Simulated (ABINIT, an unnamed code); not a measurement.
# A GW chain in ABINIT: KSc2F7 (Cmmm)

How does a plane-wave GW calculation on KSc2F7 (Cmmm) run from the first input to the gap?

Main program and level: ABINIT 10.8.3; PBEsol and many-body steps on it, plane waves.

### Step 1. Starting point

Symmetry: Cmmm, No. 65, orthorhombic system. Conventional cell: a = 6.544 Å, b = 10.590 Å, c = 4.048 Å, α = 90.00°, β = 90.00°, γ = 90.00°. Nearest to K lie 10 F at 2.82 to 3.14 Å. Nearest to Sc lie 7 F at 2.03 to 2.12 Å. Nearest to F lie 2 Sc at 2.03 Å and 1 K at 3.14 Å. F has 2 Sc at 2.10 to 2.12 Å and 2 K at 2.82 Å nearest. Nearest to F lie 2 Sc at 2.05 Å. Farther neighbours and most contacts between anions are not listed.

Coordinates:

```cif
data_structure
_symmetry_space_group_name_H-M 'Cmmm'
_symmetry_Int_Tables_number 65
_cell_length_a 6.5441
_cell_length_b 10.5896
_cell_length_c 4.0483
_cell_angle_alpha 90.000
_cell_angle_beta 90.000
_cell_angle_gamma 90.000
_cell_volume 280.55
loop_
_atom_site_label
_atom_site_type_symbol
_atom_site_symmetry_multiplicity
_atom_site_Wyckoff_symbol
_atom_site_fract_x
_atom_site_fract_y
_atom_site_fract_z
_atom_site_occupancy
K1 K 2 a 0.00000 0.00000 0.00000 1
Sc1 Sc 4 j 0.50000 0.19342 0.50000 1
F1 F 4 i 0.50000 0.20320 0.00000 1
F2 F 8 q 0.18926 0.85603 0.50000 1
F3 F 2 c 0.50000 0.00000 0.50000 1
```

The cell and positions are those that the Materials Project relaxed with its own functionals (PBE, PBE+U or r2SCAN), kept fixed.

### Step 2. Ground state

This step: ABINIT 10.8.3; DFT, PBEsol, plane waves, norm-conserving pseudopotentials.

The ground-state density comes first.

run.abi reads:

```
acell 3*1.0 Angstrom
rprim 
  3.272067975100 -5.294810533200 0.000000000000
  3.272067975100 5.294810533200 0.000000000000
  0.000000000000 0.000000000000 4.048344840000
ntypat 3
znucl 19 21 9
natom 10
typat 1 2 2 3 3 3 3 3 3 3
xred 
  0.000000000000 0.000000000000 0.000000000000
  0.306578570000 0.693421430000 0.500000000000
  0.693421430000 0.306578570000 0.500000000000
  0.296803150000 0.703196850000 0.000000000000
  0.703196850000 0.296803150000 0.000000000000
  0.333230630000 0.045284620000 0.500000000000
  0.666769370000 0.954715380000 0.500000000000
  0.045284620000 0.333230630000 0.500000000000
  0.954715380000 0.666769370000 0.500000000000
  0.500000000000 0.500000000000 0.500000000000
pp_dirpath "pseudos"
pseudos "K.upf, Sc.upf, F.upf"
ecut 36
ngkpt 4 4 4
nshiftk 1
shiftk 0 0 0
kptopt 1
chksymbreak 0
nband 49
occopt 1
tolvrs 1e-08
nstep 60
prtwf 0
optforces 0
optstress 0
indata_prefix "in"
outdata_prefix "out"
tmpdata_prefix "tmp"
```

On the command line:

```console
OMP_NUM_THREADS=1 mpirun -n 4 abinit run.abi > log
```

Numbers of over 12 decimals in the logs are rounded to 6 here.

Log:

```text
.Version 10.8.3 of ABINIT. v10.8.2 released Aug 2026.

 Symmetries : space group Cm m m (# 65); Bravais oC (1-face-center ortho.)
================================================================================
 Values of the parameters that define the memory need of the present run
     intxc =       0    ionmov =       0      iscf =       7    lmnmax =       6
     lnmax =       6     mgfft =      64  mpssoang =       3    mqgrid =    3001
     natom =      10  nloc_mem =       1    nspden =       1   nspinor =       1
    nsppol =       1      nsym =       8    n1xccc =    2501    ntypat =       3
    occopt =       1   xclevel =       2
-    mband =          49        mffmem =           1         mkmem =           6
       mpw =        9800          nfft =      184320          nkpt =          21
================================================================================
  Rough estimation (10% accuracy) of disk space for files :
================================================================================

--------------------------------------------------------------------------------
------------- Echo of variables that govern the present computation ------------
--------------------------------------------------------------------------------
 -outvars: echo values of preprocessed input variables --------
            acell      1.8897261259E+00  1.8897261259E+00  1.8897261259E+00 Bohr

      chksymbreak           0
             ecut      3.60000000E+01 Hartree
-          fftalg         312

              ixc     -116133
              kpt      0.00000000E+00  0.00000000E+00  0.00000000E+00
                       2.50000000E-01  0.00000000E+00  0.00000000E+00
                       5.00000000E-01  0.00000000E+00  0.00000000E+00
                       2.50000000E-01  2.50000000E-01  0.00000000E+00
                       5.00000000E-01  2.50000000E-01  0.00000000E+00
                      -2.50000000E-01  2.50000000E-01  0.00000000E+00
                       5.00000000E-01  5.00000000E-01  0.00000000E+00
                       0.00000000E+00  0.00000000E+00  2.50000000E-01
                       2.50000000E-01  0.00000000E+00  2.50000000E-01
   [... 10 further rows ...]
                      -2.50000000E-01  2.50000000E-01  5.00000000E-01
                       5.00000000E-01  5.00000000E-01  5.00000000E-01
         kptrlatt        4    0    0      0    4    0      0    0    4
          kptrlen      3.06010520E+01
P           mkmem           6
            natom          10
            nband          49
            ngfft          64      64      45
             nkpt          21
            nstep          60
             nsym           8
           ntypat           3
              occ      2.000000  2.000000  2.000000  2.000000  2.000000  2.000000
                       2.000000  2.000000  2.000000  2.000000  2.000000  2.000000
                       2.000000  2.000000  2.000000  2.000000  2.000000  2.000000
                       2.000000  2.000000  2.000000  2.000000  2.000000  2.000000
                       2.000000  2.000000  2.000000  2.000000  2.000000  2.000000
                       2.000000  2.000000  2.000000  2.000000  2.000000  2.000000
                       2.000000  2.000000  2.000000  2.000000  0.000000  0.000000
                       0.000000  0.000000  0.000000  0.000000  0.000000  0.000000
                       0.000000
        optforces           0
        optstress           0
            prtwf           0
            rprim      3.2720679751E+00 -5.2948105332E+00  0.0000000000E+00
[...]
spgroup          65

           tolvrs      1.00000000E-08

             xred      0.0000000000E+00  0.0000000000E+00  0.0000000000E+00
[...]
znucl       19.00000   21.00000    9.00000

================================================================================

 chkinp: Checking input parameters for consistency.

================================================================================
== DATASET  1 ==================================================================
-   mpi_nproc: 4, omp_nthreads: 1 (-1 if OMP is not activated)

--- !DatasetInfo
iteration_state: {dtset: 1, }
dimensions: {natom: 10, nkpt: 21, mband: 49, nsppol: 1, nspinor: 1, nspden: 1, mpw: 9800, }
cutoff_energies: {ecut:  36.0, pawecutdg:  -1.0, }
electrons: {nelect:   8.00000000E+01, charge:   0.00000000E+00, occopt:   1.00000000E+00, tsmear:   1.00000000E-02, }

 Real(R)+Recip(G) space primitive vectors, cartesian coordinates (Bohr,Bohr^-1):
 R(1)=  6.1833123-10.0057418  0.0000000  G(1)=  0.0808628 -0.0499713  0.0000000
 R(2)=  6.1833123 10.0057418  0.0000000  G(2)=  0.0808628  0.0499713  0.0000000
 R(3)=  0.0000000  0.0000000  7.6502630  G(3)=  0.0000000  0.0000000  0.1307145
 Unit cell volume ucvol=  9.4662253E+02 bohr^3
 Angles (23,13,12)=  9.00000000E+01  9.00000000E+01  1.16569826E+02 degrees

 getcut: wavevector=  0.0000  0.0000  0.0000  ngfft=  64  64  45
         ecut(hartree)=     36.000   => boxcut(ratio)=   2.01466

--- Pseudopotential description ------------------------------------------------
- K Generated using ONCVPSP code by D. R. Hamann
- 19.00000   9.00000  180301                  znucl, zion, pspdat
12 -116133 2 -1 2250                          pspcod,pspxc,lmax,lloc,mmax
     nproj     2     2     2
[...]
2   -2.394754
 pspatm: atomic psp has been read  and splines computed

   5.58339050E+03                                ecore*ucvol(ha*bohr**3)
--------------------------------------------------------------------------------

_setup2: Arith. and geom. avg. npw (full set) are    9768.516    9768.502

================================================================================

--- !BeginCycle
iteration_state: {dtset: 1, }
solver: {iscf: 7, nstep: 60, nline: 4, wfoptalg: 0, }
tolerances: {tolvrs: 1.00E-08, }

     iter   Etot(hartree)      deltaE(h)  residm     vres2
 ETOT  1  -298.82854286406    -2.988E+02 1.755E-01 1.023E+03
 ETOT  2  -298.87738114175    -4.884E-02 7.106E-02 1.231E+03
 ETOT  3  -299.33734388820    -4.600E-01 2.494E-02 5.675E+01
 ETOT  4  -299.35124248995    -1.390E-02 1.733E-02 2.383E+00
 ETOT  5  -299.35175976988    -5.173E-04 9.098E-03 3.470E-01
 ETOT  6  -299.35179122369    -3.145E-05 8.988E-03 7.589E-02
 ETOT  7  -299.35180868802    -1.746E-05 5.641E-03 2.076E-02
 ETOT  8  -299.35180971635    -1.028E-06 4.761E-03 3.586E-03
 ETOT  9  -299.35180986224    -1.459E-07 5.207E-03 1.723E-04
 ETOT 10  -299.35180987501    -1.277E-08 2.494E-03 3.757E-05
 ETOT 11  -299.35180987992    -4.912E-09 2.116E-03 5.291E-06
 ETOT 12  -299.35180988092    -1.005E-09 1.198E-03 5.286E-07
 ETOT 13  -299.35180988100    -7.992E-11 2.275E-03 1.066E-07
 ETOT 14  -299.35180988101    -1.194E-11 9.097E-04 1.849E-08
 ETOT 15  -299.35180988101     5.571E-12 1.292E-03 3.238E-09

 At SCF step   15       vres2   =  3.24E-09 < tolvrs=  1.00E-08 =>converged.

--- !ResultsGS
iteration_state: {dtset: 1, }
comment   : Summary of ground state results
lattice_vectors:
- [  6.1833123, -10.0057418,   0.0000000, ]
- [  6.1833123,  10.0057418,   0.0000000, ]
- [  0.0000000,   0.0000000,   7.6502630, ]
lattice_lengths: [  11.76215,   11.76215,    7.65026, ]
lattice_angles: [ 90.000,  90.000, 116.570, ] # degrees, (23, 13, 12)
lattice_volume:   9.4662253E+02
convergence: {deltae:  5.571E-12, res2:  3.238E-09, residm:  1.292E-03, diffor:  0.000E+00, }
etotal    :  -2.99351810E+02
entropy   :   0.00000000E+00
fermie    :   7.68106415E-03
cartesian_stress_tensor: null
pressure_GPa: null
xred      :
- [  0.0000E+00,   0.0000E+00,   0.0000E+00,  K]
- [  3.0658E-01,   6.9342E-01,   5.0000E-01, Sc]
- [  6.9342E-01,   3.0658E-01,   5.0000E-01, Sc]
- [  2.9680E-01,   7.0320E-01,   0.0000E+00,  F]
- [  7.0320E-01,   2.9680E-01,   0.0000E+00,  F]
- [  3.3323E-01,   4.5285E-02,   5.0000E-01,  F]
- [  6.6677E-01,   9.5472E-01,   5.0000E-01,  F]
- [  4.5285E-02,   3.3323E-01,   5.0000E-01,  F]
- [  9.5472E-01,   6.6677E-01,   5.0000E-01,  F]
- [  5.0000E-01,   5.0000E-01,   5.0000E-01,  F]
cartesian_forces: null
force_length_stats: {min: null, max: null, mean: null, }

 Integrated electronic density in atomic spheres:
 ------------------------------------------------
 Atom  Sphere_radius  Integrated_density
[...]
================================================================================

 ----iterations are completed or convergence reached----

 Mean square residual over all n,k,spin=   52.675E-07; max=  12.920E-04
 reduced coordinates (array xred) for   10 atoms
[...]
0.333230630000      0.045284620000      0.500000000000
       0.666769370000      0.954715380000      0.500000000000
       0.045284620000      0.333230630000      0.500000000000
       0.954715380000      0.666769370000      0.500000000000
       0.500000000000      0.500000000000      0.500000000000
 rms dE/dt=  0.0000E+00; max dE/dt=  0.0000E+00; dE/dt below (all hartree)
    1       0.000000000000      0.000000000000      0.000000000000
    2       0.000000000000      0.000000000000      0.000000000000
    3       0.000000000000      0.000000000000      0.000000000000
    4       0.000000000000      0.000000000000      0.000000000000
    5       0.000000000000      0.000000000000      0.000000000000
    6       0.000000000000      0.000000000000      0.000000000000
    7       0.000000000000      0.000000000000      0.000000000000
    8       0.000000000000      0.000000000000      0.000000000000
    9       0.000000000000      0.000000000000      0.000000000000
   10       0.000000000000      0.000000000000      0.000000000000

 cartesian coordinates (angstrom) at end:
[...]
6      1.238528    -1.524620     2.024172
    7      5.305608     1.524620     2.024172
    8      1.238528     1.524620     2.024172
    9      5.305608    -1.524620     2.024172
   10      3.272068    -0.000000     2.024172
 length scales=  1.889726125908  1.889726125908  1.889726125908 bohr
              =  1.000000000000  1.000000000000  1.000000000000 angstroms
 prteigrs : about to open file out_EIG
 Fermi (or HOMO) energy (hartree) =   0.00768   Average Vxc (hartree)=  -0.35080
 Eigenvalues (hartree) for nkpt=  21  k points:
 kpt#   1, nband= 49, wtk=  0.01563, kpt=  0.0000  0.0000  0.0000 (reduced coord)
  -1.68846   -1.68782   -0.92925   -0.91908   -0.91353   -0.91067   -0.91049   -0.90995
  -0.90399   -0.74452   -0.74123   -0.72990   -0.70346   -0.70306   -0.69809   -0.69581
  -0.32579   -0.32533   -0.32141   -0.11423   -0.10807   -0.08106   -0.07581   -0.07577
  -0.06843   -0.06499   -0.06242   -0.05803   -0.04616   -0.04279   -0.04259   -0.03879
  -0.03331   -0.03313   -0.02808   -0.02632   -0.02036   -0.00319    0.00439    0.00768
   0.23226    0.23677    0.23919    0.24026    0.27466    0.27730    0.28282    0.28477
   0.29839
 prteigrs : prtvol=0 or 1, do not print more k-points.

--- !EnergyTerms
iteration_state     : {dtset: 1, }
comment             : Components of total free energy in Hartree
kinetic             :  1.58012363624872E+02
hartree             :  9.33565668760238E+01
xc                  : -6.04583274462417E+01
Ewald energy        : -1.83180228162557E+02
psp_core            :  5.89822268907995E+00
local_psp           : -3.03780829171976E+02
non_local_psp       : -9.19957829021009E+00
total_energy        : -2.99351809881009E+02
total_energy_eV     : -8.14577772210561E+03
band_energy         : -3.36957896250767E+01

== END DATASET(S) ==============================================================
================================================================================

 -outvars: echo values of variables after computation  --------
           etotal     -2.9935180988E+02
            nband          49
             nkpt          21
          spgroup          65
 [... the other variables as echoed above ...]

 Calculation completed.
```

Wall time 3 min (4 MPI ranks of Arm Neoverse V1, shared host); peak memory 0.56 GiB.

Numbers from this step:

- total energy: -8145.7777 eV
- gap: 5.867 eV
- k of the valence top: 0, 0, 0
- k of the conduction bottom: 0.5, 0.5, 0
- least direct gap: 5.892 eV

The gap is indirect, with the least direct gap 0.03 eV higher.

### Step 3. Empty states on the mesh, 2×2×4 mesh, 392 bands

The sums over transitions need many empty states on a uniform mesh; this step solves for them.

Changes to run.abi since step 2:

```diff
@@ -23,3 +23,3 @@
 ecut 36
-ngkpt 4 4 4
+ngkpt 2 2 4
 nshiftk 1
@@ -28,9 +28,10 @@
 chksymbreak 0
-nband 49
-occopt 1
-tolvrs 1e-08
+iscf -2
+irdden 1
+istwfk *1
+nband 392
+nbdbuf 34
+tolwfr 1e-09
 nstep 60
-prtwf 0
-optforces 0
-optstress 0
+prtvol 0
 indata_prefix "in"
```

Log:

```text
.Version 10.8.3 of ABINIT. v10.8.2 released Aug 2026.

 Symmetries : space group Cm m m (# 65); Bravais oC (1-face-center ortho.)
[... echo of the input left out ...]
== DATASET  1 ==================================================================
-   mpi_nproc: 4, omp_nthreads: 1 (-1 if OMP is not activated)

--- !DatasetInfo
iteration_state: {dtset: 1, }
dimensions: {natom: 10, nkpt: 9, mband: 392, nsppol: 1, nspinor: 1, nspden: 1, mpw: 9820, }
cutoff_energies: {ecut:  36.0, pawecutdg:  -1.0, }
electrons: {nelect:   8.00000000E+01, charge:   0.00000000E+00, occopt:   1.00000000E+00, tsmear:   1.00000000E-02, }

 Real(R)+Recip(G) space primitive vectors, cartesian coordinates (Bohr,Bohr^-1):
 R(1)=  6.1833123-10.0057418  0.0000000  G(1)=  0.0808628 -0.0499713  0.0000000
 R(2)=  6.1833123 10.0057418  0.0000000  G(2)=  0.0808628  0.0499713  0.0000000
 R(3)=  0.0000000  0.0000000  7.6502630  G(3)=  0.0000000  0.0000000  0.1307145
 Unit cell volume ucvol=  9.4662253E+02 bohr^3
 Angles (23,13,12)=  9.00000000E+01  9.00000000E+01  1.16569826E+02 degrees

 getcut: wavevector=  0.0000  0.0000  0.0000  ngfft=  64  64  45
         ecut(hartree)=     36.000   => boxcut(ratio)=   2.01466

--- Pseudopotential description ------------------------------------------------
- K Generated using ONCVPSP code by D. R. Hamann
- 19.00000   9.00000  180301                  znucl, zion, pspdat
12 -116133 2 -1 2250                          pspcod,pspxc,lmax,lloc,mmax
     nproj     2     2     2
  pspatm : epsatm=    8.32504554
         --- l  ekb(1:nproj) -->
             0   10.921326    0.816676
             1    4.431000    0.560368
             2   -3.384038   -1.043186
 pspatm: atomic psp has been read  and splines computed

- Sc Generated using ONCVPSP code by D. R. Hamann
- 21.00000  11.00000  180301                  znucl, zion, pspdat
12 -116133 2 -1 1642                          pspcod,pspxc,lmax,lloc,mmax
     nproj     2     2     2
  pspatm : epsatm=   13.58981452
         --- l  ekb(1:nproj) -->
[...]
pspatm: atomic psp has been read  and splines computed

- F Generated using ONCVPSP code by D. R. Hamann
-  9.00000   7.00000  180301                  znucl, zion, pspdat
12 -116133 2 -1 832                           pspcod,pspxc,lmax,lloc,mmax
     nproj     2     2     1
  pspatm : epsatm=    4.89824381
         --- l  ekb(1:nproj) -->
[...]
2   -2.394754
 pspatm: atomic psp has been read  and splines computed

--------------------------------------------------------------------------------

================================================================================
 prteigrs : about to open file out_EIG
 Non-SCF case, kpt    1 (  0.00000  0.00000  0.00000), residuals and eigenvalues=
  5.01E-11  4.73E-11  9.29E-10  8.96E-10  1.01E-10  8.99E-11  5.77E-10  8.99E-10
[...]
-1.6885E+00 -1.6878E+00 -9.2925E-01 -9.1908E-01 -9.1353E-01 -9.1067E-01
 -9.1049E-01 -9.0995E-01 -9.0399E-01 -7.4452E-01 -7.4123E-01 -7.2990E-01
 -7.0346E-01 -7.0306E-01 -6.9809E-01 -6.9581E-01 -3.2579E-01 -3.2533E-01
[...]
3.6821E+00  3.6839E+00  3.6918E+00  3.7027E+00  3.7109E+00  3.7137E+00
  3.7167E+00  3.7195E+00  3.7234E+00  3.7250E+00  3.7316E+00  3.7368E+00
  3.7430E+00  3.7493E+00
 prteigrs : prtvol=0 or 1, do not print more k-points.

--- !ResultsGS
iteration_state: {dtset: 1, }
comment   : Summary of ground state results
lattice_vectors:
- [  6.1833123, -10.0057418,   0.0000000, ]
- [  6.1833123,  10.0057418,   0.0000000, ]
- [  0.0000000,   0.0000000,   7.6502630, ]
lattice_lengths: [  11.76215,   11.76215,    7.65026, ]
lattice_angles: [ 90.000,  90.000, 116.570, ] # degrees, (23, 13, 12)
lattice_volume:   9.4662253E+02
convergence: {deltae:  0.000E+00, res2:  0.000E+00, residm:  9.968E-10, diffor:  0.000E+00, }
etotal    :  -2.99351810E+02
entropy   :   0.00000000E+00
fermie    :   7.68106415E-03
cartesian_stress_tensor: null
pressure_GPa: null
xred      :
- [  0.0000E+00,   0.0000E+00,   0.0000E+00,  K]
- [  3.0658E-01,   6.9342E-01,   5.0000E-01, Sc]
- [  6.9342E-01,   3.0658E-01,   5.0000E-01, Sc]
- [  2.9680E-01,   7.0320E-01,   0.0000E+00,  F]
- [  7.0320E-01,   2.9680E-01,   0.0000E+00,  F]
- [  3.3323E-01,   4.5285E-02,   5.0000E-01,  F]
- [  6.6677E-01,   9.5472E-01,   5.0000E-01,  F]
- [  4.5285E-02,   3.3323E-01,   5.0000E-01,  F]
- [  9.5472E-01,   6.6677E-01,   5.0000E-01,  F]
- [  5.0000E-01,   5.0000E-01,   5.0000E-01,  F]
cartesian_forces: null
force_length_stats: {min: null, max: null, mean: null, }

 Integrated electronic density in atomic spheres:
 ------------------------------------------------
 Atom  Sphere_radius  Integrated_density
[...]
================================================================================

 ----iterations are completed or convergence reached----

 Mean square residual over all n,k,spin=   43.418E-11; max=  99.682E-11
 reduced coordinates (array xred) for   10 atoms
[...]
0.954715380000      0.666769370000      0.500000000000
       0.500000000000      0.500000000000      0.500000000000

 cartesian coordinates (angstrom) at end:
    1      0.000000     0.000000     0.000000
    2      3.272068     2.048260     2.024172
    3      3.272068    -2.048260     2.024172
[...]
9      5.305608    -1.524620     2.024172
   10      3.272068    -0.000000     2.024172
 length scales=  1.889726125908  1.889726125908  1.889726125908 bohr
              =  1.000000000000  1.000000000000  1.000000000000 angstroms
 prteigrs : about to open file out_EIG
 Eigenvalues (hartree) for nkpt=   9  k points:
 kpt#   1, nband=392, wtk=  0.06250, kpt=  0.0000  0.0000  0.0000 (reduced coord)
[...]
3.66718    3.67459    3.68208    3.68391    3.69178    3.70275    3.71090    3.71373
   3.71670    3.71953    3.72342    3.72498    3.73156    3.73683    3.74295    3.74933
 prteigrs : prtvol=0 or 1, do not print more k-points.

== END DATASET(S) ==============================================================
================================================================================

 -outvars: echo values of variables after computation  --------
            nband         392
             nkpt           9
          spgroup          65
 [... the other variables as echoed above ...]

 Calculation completed.
```

It took 14 min on 4 MPI ranks; peak memory 0.95 GiB; 56 min of CPU time.

Numbers from this step:

- gap: 5.867 eV
- k of the valence top: 0, 0, 0
- k of the conduction bottom: 0.5, 0.5, 0
- least direct gap: 5.892 eV
- k points computed: 9
- lowest point of the top converged band, above the valence top: 95.3966 eV

On this mesh the gap is 5.867 eV.

(Part 1 of 2 ends here.)

[Paths, hosts, dates, memory and timing lines, banners, echoed tables and standing remarks are left out of the program output.]

[Logs are printed without paths, hosts, clocks, repeated set-up lines and the standing remarks that a program may print on its own settings, such as how far it seeks lower states.]

[Runs of the session that timed out or met a known fault of the program may be left out.]

[Hosts, paths, dates, database ids (printed as entryN), source tags and the programs' standing remarks are cut or masked in the printed files.]

[G0W0 gaps are taken among the corrected bands and points alone; a level outside them can change the order at an edge.]

[Where the unnamed code stands beside ABINIT at settings called matched, ABINIT's density can come from a denser mesh and the files from another edition; pairs whose starting gaps differed by over 0.03 eV were left out, so agreement reads better than it is.]
